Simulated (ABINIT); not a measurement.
# Quasiparticle gap of NaHF2 (R-3m) in ABINIT

Aim: the G0W0 gap of NaHF2 (R-3m) on PBEsol, step by step.

Program: ABINIT 10.8.3. Level of theory: PBEsol and many-body steps on it, plane waves. Results are calculated unless marked as measured.

Report form: the programs' logs are mostly left out.

**1. Starting point**

It takes space group R-3m (No. 166, trigonal). The conventional cell has a = 3.474 Å, b = 3.474 Å, c = 13.750 Å, α = 90.00°, β = 90.00°, γ = 120.00°. Nearest to Na lie 6 F at 2.32 Å. Nearest to H lie 2 F at 1.13 Å. Nearest to F lie 1 H at 1.13 Å and 3 Na at 2.32 Å. Farther neighbours and most contacts between anions are not listed.

The cell and positions come from the Crystallography Open Database and are kept as given unless a step says otherwise.

**2. Ground state**

This step: ABINIT 10.8.3; DFT, PBEsol, plane waves, norm-conserving pseudopotentials.

The ground-state density comes first.

The input, run.abi:

```
acell 3*1.0 Angstrom
rprim 
  1.737000000015 1.002857417591 4.583333333300
  -1.737000000015 1.002857417591 4.583333333300
  -0.000000000000 -2.005714835182 4.583333333300
ntypat 3
znucl 11 1 9
natom 4
typat 1 2 3 3
xred 
  0.000000000000 0.000000000000 0.000000000000
  0.500000000000 0.500000000000 0.500000000000
  0.417600000000 0.417600000000 0.417600000000
  0.582400000000 0.582400000000 0.582400000000
pp_dirpath "pseudos"
pseudos "Na.upf, H.upf, F.upf"
ecut 38
ngkpt 8 8 8
nshiftk 1
shiftk 0 0 0
kptopt 1
chksymbreak 0
nband 18
occopt 1
tolvrs 1e-10
nstep 60
prtwf 0
optforces 0
optstress 0
indata_prefix "in"
outdata_prefix "out"
tmpdata_prefix "tmp"
```

Launch:

```bash
$ OMP_NUM_THREADS=1 mpirun -n 4 abinit run.abi > log
```

Run time: 73 s. Hardware: 4 MPI ranks of Arm Neoverse V1, shared host; peak memory 0.44 GiB; 4.9 min of CPU time.

Numbers from this step:

```yaml
total_energy: -2598.3840 eV
gap: 6.931 eV
k_of_the_valence_top: 0.5, 0.5, 0.5
k_of_the_conduction_bottom: 0, 0, 0
least_direct_gap: 7.132 eV
```

The gap is indirect, with the least direct gap 0.20 eV higher.

**3. Bands along the symmetry lines**

Levels along a band path, at the cheap level, show where the edges lie and whether the meshes to come will hold them.

The input, run.abi:

```
acell 3*1.0 Angstrom
rprim 
  1.737000000015 1.002857417591 4.583333333300
  -1.737000000015 1.002857417591 4.583333333300
  -0.000000000000 -2.005714835182 4.583333333300
ntypat 3
znucl 11 1 9
natom 4
typat 1 2 3 3
xred 
  0.000000000000 0.000000000000 0.000000000000
  0.500000000000 0.500000000000 0.500000000000
  0.417600000000 0.417600000000 0.417600000000
  0.582400000000 0.582400000000 0.582400000000
pp_dirpath "pseudos"
pseudos "Na.upf, H.upf, F.upf"
ecut 38
iscf -2
irdden 1
kptopt 0
nkpt 59
kpt 
  0.00000000 0.00000000 0.00000000
  0.06250000 0.06250000 0.06250000
  0.12500000 0.12500000 0.12500000
  0.18750000 0.18750000 0.18750000
  0.25000000 0.25000000 0.25000000
  0.31250000 0.31250000 0.31250000
  0.37500000 0.37500000 0.37500000
  0.43750000 0.43750000 0.43750000
  0.50000000 0.50000000 0.50000000
  0.53767702 0.46232298 0.50000000
  0.57535404 0.42464596 0.50000000
  0.61303106 0.38696894 0.50000000
  0.65070808 0.34929192 0.50000000
  0.68838511 0.31161489 0.50000000
  0.72606213 0.27393787 0.50000000
  0.76373915 0.23626085 0.50000000
  0.80141617 0.19858383 0.50000000
  0.50000000 -0.19858383 0.19858383
  0.50000000 -0.17376085 0.17376085
  0.50000000 -0.14893787 0.14893787
  0.50000000 -0.12411489 0.12411489
  0.50000000 -0.09929191 0.09929191
  0.50000000 -0.07446894 0.07446894
  0.50000000 -0.04964596 0.04964596
  0.50000000 -0.02482298 0.02482298
  0.50000000 0.00000000 0.00000000
  0.43750000 0.00000000 0.00000000
  0.37500000 0.00000000 0.00000000
  0.31250000 0.00000000 0.00000000
  0.25000000 0.00000000 0.00000000
  0.18750000 0.00000000 0.00000000
  0.12500000 0.00000000 0.00000000
  0.06250000 0.00000000 0.00000000
  0.00000000 0.00000000 0.00000000
  0.04366149 -0.04366149 0.00000000
  0.08732298 -0.08732298 0.00000000
  0.13098447 -0.13098447 0.00000000
  0.17464595 -0.17464595 0.00000000
  0.21830744 -0.21830744 0.00000000
  0.26196893 -0.26196893 0.00000000
  0.30563042 -0.30563042 0.00000000
  0.34929191 -0.34929191 -0.00000000
  0.65070809 0.00000000 0.34929191
  0.63186958 0.00000000 0.36813042
  0.61303107 0.00000000 0.38696893
  0.59419256 0.00000000 0.40580744
  0.57535404 0.00000000 0.42464596
  0.55651553 0.00000000 0.44348447
  0.53767702 0.00000000 0.46232298
  0.51883851 0.00000000 0.48116149
  0.50000000 0.00000000 0.50000000
  0.43750000 0.00000000 0.43750000
  0.37500000 0.00000000 0.37500000
  0.31250000 0.00000000 0.31250000
  0.25000000 0.00000000 0.25000000
  0.18750000 0.00000000 0.18750000
  0.12500000 0.00000000 0.12500000
  0.06250000 0.00000000 0.06250000
  0.00000000 0.00000000 0.00000000
istwfk *1
nband 19
nbdbuf 2
tolwfr 1e-08
nstep 40
prtwf 0
prtvol 0
indata_prefix "in"
outdata_prefix "out"
tmpdata_prefix "tmp"
```

Run time: 23 s. Hardware: 4 MPI ranks; peak memory 0.35 GiB; 93 s of CPU time.

Numbers from this step:

| Quantity | Value |
| --- | --- |
| gap | 6.931 eV |
| k of the valence top | 0.5, 0.5, 0.5 |
| k of the conduction bottom | 0, 0, 0 |
| least direct gap | 7.132 eV |

The gap is 6.931 eV, as in the run before at this level.

The electronic bands at the labelled points (eV, zero at the top of the highest filled band):

```csv
point,band 9,band 10,band 11,band 12,band 13,band 14,band 15,band 16
Γ,-0.52,-0.23,-0.23,-0.20,6.93,13.23,14.38,17.71
halfway,-0.64,-0.64,-0.09,-0.09,7.59,11.28,16.39,17.76
T,-0.72,-0.72,0.00,0.00,8.69,9.77,16.46,19.22
halfway,-1.03,-0.83,-0.25,-0.09,9.91,11.00,15.27,15.50
H2,-1.14,-0.86,-0.33,-0.30,12.39,12.68,13.58,13.81
jump to H0,-1.14,-0.86,-0.33,-0.30,12.39,12.68,13.58,13.81
halfway,-0.87,-0.57,-0.44,-0.31,11.65,12.01,14.93,15.43
L,-0.68,-0.51,-0.38,-0.32,11.09,11.81,15.19,15.49
halfway,-0.60,-0.45,-0.27,-0.21,8.43,13.51,15.09,15.49
Γ,-0.52,-0.23,-0.23,-0.20,6.93,13.23,14.38,17.71
halfway,-0.75,-0.53,-0.31,-0.17,8.94,14.31,14.42,15.38
S0,-1.20,-0.61,-0.57,-0.23,12.48,12.50,13.38,14.72
jump to S2,-1.20,-0.61,-0.57,-0.23,12.48,12.50,13.38,14.72
halfway,-0.99,-0.73,-0.56,-0.16,12.10,12.45,13.52,14.02
F,-0.86,-0.80,-0.56,-0.12,11.98,12.17,13.61,13.75
halfway,-0.71,-0.54,-0.32,-0.15,8.63,12.81,15.33,16.16
Γ,-0.52,-0.23,-0.23,-0.20,6.93,13.23,14.38,17.71
```

**4. Empty states on the mesh, 4×4×4 mesh, 47 bands**

The sums over transitions need many empty states on a uniform mesh; this step solves for them.

The input, run.abi:

```
acell 3*1.0 Angstrom
rprim 
  1.737000000015 1.002857417591 4.583333333300
  -1.737000000015 1.002857417591 4.583333333300
  -0.000000000000 -2.005714835182 4.583333333300
ntypat 3
znucl 11 1 9
natom 4
typat 1 2 3 3
xred 
  0.000000000000 0.000000000000 0.000000000000
  0.500000000000 0.500000000000 0.500000000000
  0.417600000000 0.417600000000 0.417600000000
  0.582400000000 0.582400000000 0.582400000000
pp_dirpath "pseudos"
pseudos "Na.upf, H.upf, F.upf"
ecut 38
ngkpt 4 4 4
nshiftk 1
shiftk 0 0 0
kptopt 1
chksymbreak 0
iscf -2
irdden 1
istwfk *1
nband 47
nbdbuf 4
tolwfr 1e-09
nstep 60
prtvol 0
indata_prefix "in"
outdata_prefix "out"
tmpdata_prefix "tmp"
```

The job ended after 18 s (4 MPI ranks; peak memory 0.32 GiB; 71 s of CPU time).

Numbers from this step:

```yaml
gap: 6.931 eV
k_of_the_valence_top: 0.5, 0.5, 0.5
k_of_the_conduction_bottom: 0, 0, 0
least_direct_gap: 7.132 eV
k_points_computed: 13
lowest_point_of_the_top_converged_band_above_the_valence_top: 43.84 eV
```

On this mesh the gap is 6.931 eV.

**5. Screening, 4×4×4 mesh, 43 bands, screening to 106.1 eV**

The RPA dielectric matrix is built and inverted for each q.

This step: RPA screening on PBEsol, plane waves, norm-conserving pseudopotentials.

Changes to run.abi since step 4:

```diff
@@ -22,10 +22,11 @@
 chksymbreak 0
-iscf -2
-irdden 1
 istwfk *1
-nband 47
-nbdbuf 4
-tolwfr 1e-09
-nstep 60
-prtvol 0
+occopt 1
+irdwfk 1
+optdriver 3
+nband 43
+ecuteps 3.9
+inclvkb 2
+awtr 1
+symchi 1
 indata_prefix "in"
```

The job ended after 36 s (4 MPI ranks; peak memory 1.2 GiB).

This step gave:

```
ε∞ with local fields, on this mesh, along the program's q direction : 1.656
the same without local fields                                       : 1.730
plasma frequency                                                    : 26.28 eV
plane waves in the screening matrix                                 : 109
```

Local fields lower ε∞ by 4 %.

**6. Self-energy, 4×4×4 mesh, 43 bands, screening to 106.1 eV**

The self-energy is evaluated for the states that the input lists, and the levels follow from it, in one-shot runs by the linearised quasiparticle equation.

This step: G0W0 on PBEsol, plane waves, norm-conserving pseudopotentials.

Changes to run.abi since step 5:

```diff
@@ -25,8 +25,17 @@
 irdwfk 1
-optdriver 3
+optdriver 4
 nband 43
+gwcalctyp 0
+ecutsigx 38
+symsigma 1
+nkptgw 2
+kptgw 
+  0.5000000000 0.5000000000 0.5000000000
+  0.0000000000 0.0000000000 0.0000000000
+bdgw 
+  11 14
+  10 14
 ecuteps 3.9
-inclvkb 2
-awtr 1
-symchi 1
+irdscr 1
+ppmodel 1
 indata_prefix "in"
```

It took 5 s on 4 MPI ranks; peak memory 1.1 GiB.

This step gave:

```
G0W0 gap on the points computed              : 11.43 eV
starting gap on the mesh                     : 6.931 eV
k of the valence top                         : 0, 0, 0
k of the conduction bottom                   : 0, 0, 0
Z at the valence top                         : 0.842
Z at the conduction bottom                   : 0.916
least direct G0W0 gap on the computed points : 11.43 eV
```

The gap on the mesh goes from 6.93 eV to 11.43 eV, a correction of +4.50 eV.

Limits: finite bands, cutoff and mesh. v1 is the top filled band, c1 the lowest empty one. The levels before and after the correction (eV, zero at the valence-band top of each column):

```csv
,conduction bottom,valence top
Kohn-Sham,6.93,0.00
G0W0,11.43,0.00
```

```csv
,level,energy (eV)
Kohn-Sham,Γ v3-v2,-0.226
Kohn-Sham,Γ v1,-0.200
Kohn-Sham,Γ c1,6.931
Kohn-Sham,Γ c2,13.231
G0W0,Γ v3-v2,-0.391
G0W0,Γ v1,0.000
G0W0,Γ c1,11.431
G0W0,Γ c2,18.073
```

**7. Where the time went**

Times are wall times on 4 MPI ranks of Arm Neoverse V1, shared host, good to a factor of about two.

```csv
step,time,share,memory (GiB)
ground state,73 s,47 %,0.44
bands along the symmetry lines,23 s,15 %,0.35
empty states on the mesh,18 s,11 %,0.32
screening,36 s,23 %,1.2
self-energy,5 s,3 %,1.1
```

**8. Results**

```yaml
pbesol_gap: 6.93 eV, indirect
g0w0_gap_on_the_mesh: 11.43 eV
gw_settings: 4×4×4 mesh, 43 bands, screening to 106.1 eV, Godby-Needs plasmon pole
known_limits: not at the basis limit
```

In words: G0W0 moves the gap on the mesh from 6.93 eV to 11.43 eV (+4.50 eV), with Z of 0.84 and 0.92 at the edges. Local fields lower the RPA ε∞ on this mesh from 1.73 to 1.66. Only 2 of the mesh's irreducible points were corrected, so a valley elsewhere could overtake. The dearest step here is «ground state». Bands and cutoff are finite, so the gap is not at the basis limit. The miss can reach some tenths of an eV and take either sign; the mesh is an error of its own. In the G0W0 run levels were corrected at 2 k points alone, so a gap called «on the mesh» is the least over those, and an edge elsewhere would be missed.

[Paths, hosts, dates, memory and timing lines, banners, echoed tables and standing remarks are left out of the program output.]

[Logs are printed without paths, hosts, clocks, repeated set-up lines and the standing remarks that a program may print on its own settings, such as how far it seeks lower states.]

[Runs of the session that timed out or met a known fault of the program may be left out.]

[Hosts, paths, dates, database ids (printed as entryN), source tags and the programs' standing remarks are cut or masked in the printed files.]

[G0W0 gaps are taken among the corrected bands and points alone; a level outside them can change the order at an edge.]

[Where the unnamed code stands beside ABINIT at settings called matched, ABINIT's density can come from a denser mesh and the files from another edition; pairs whose starting gaps differed by over 0.03 eV were left out, so agreement reads better than it is.]
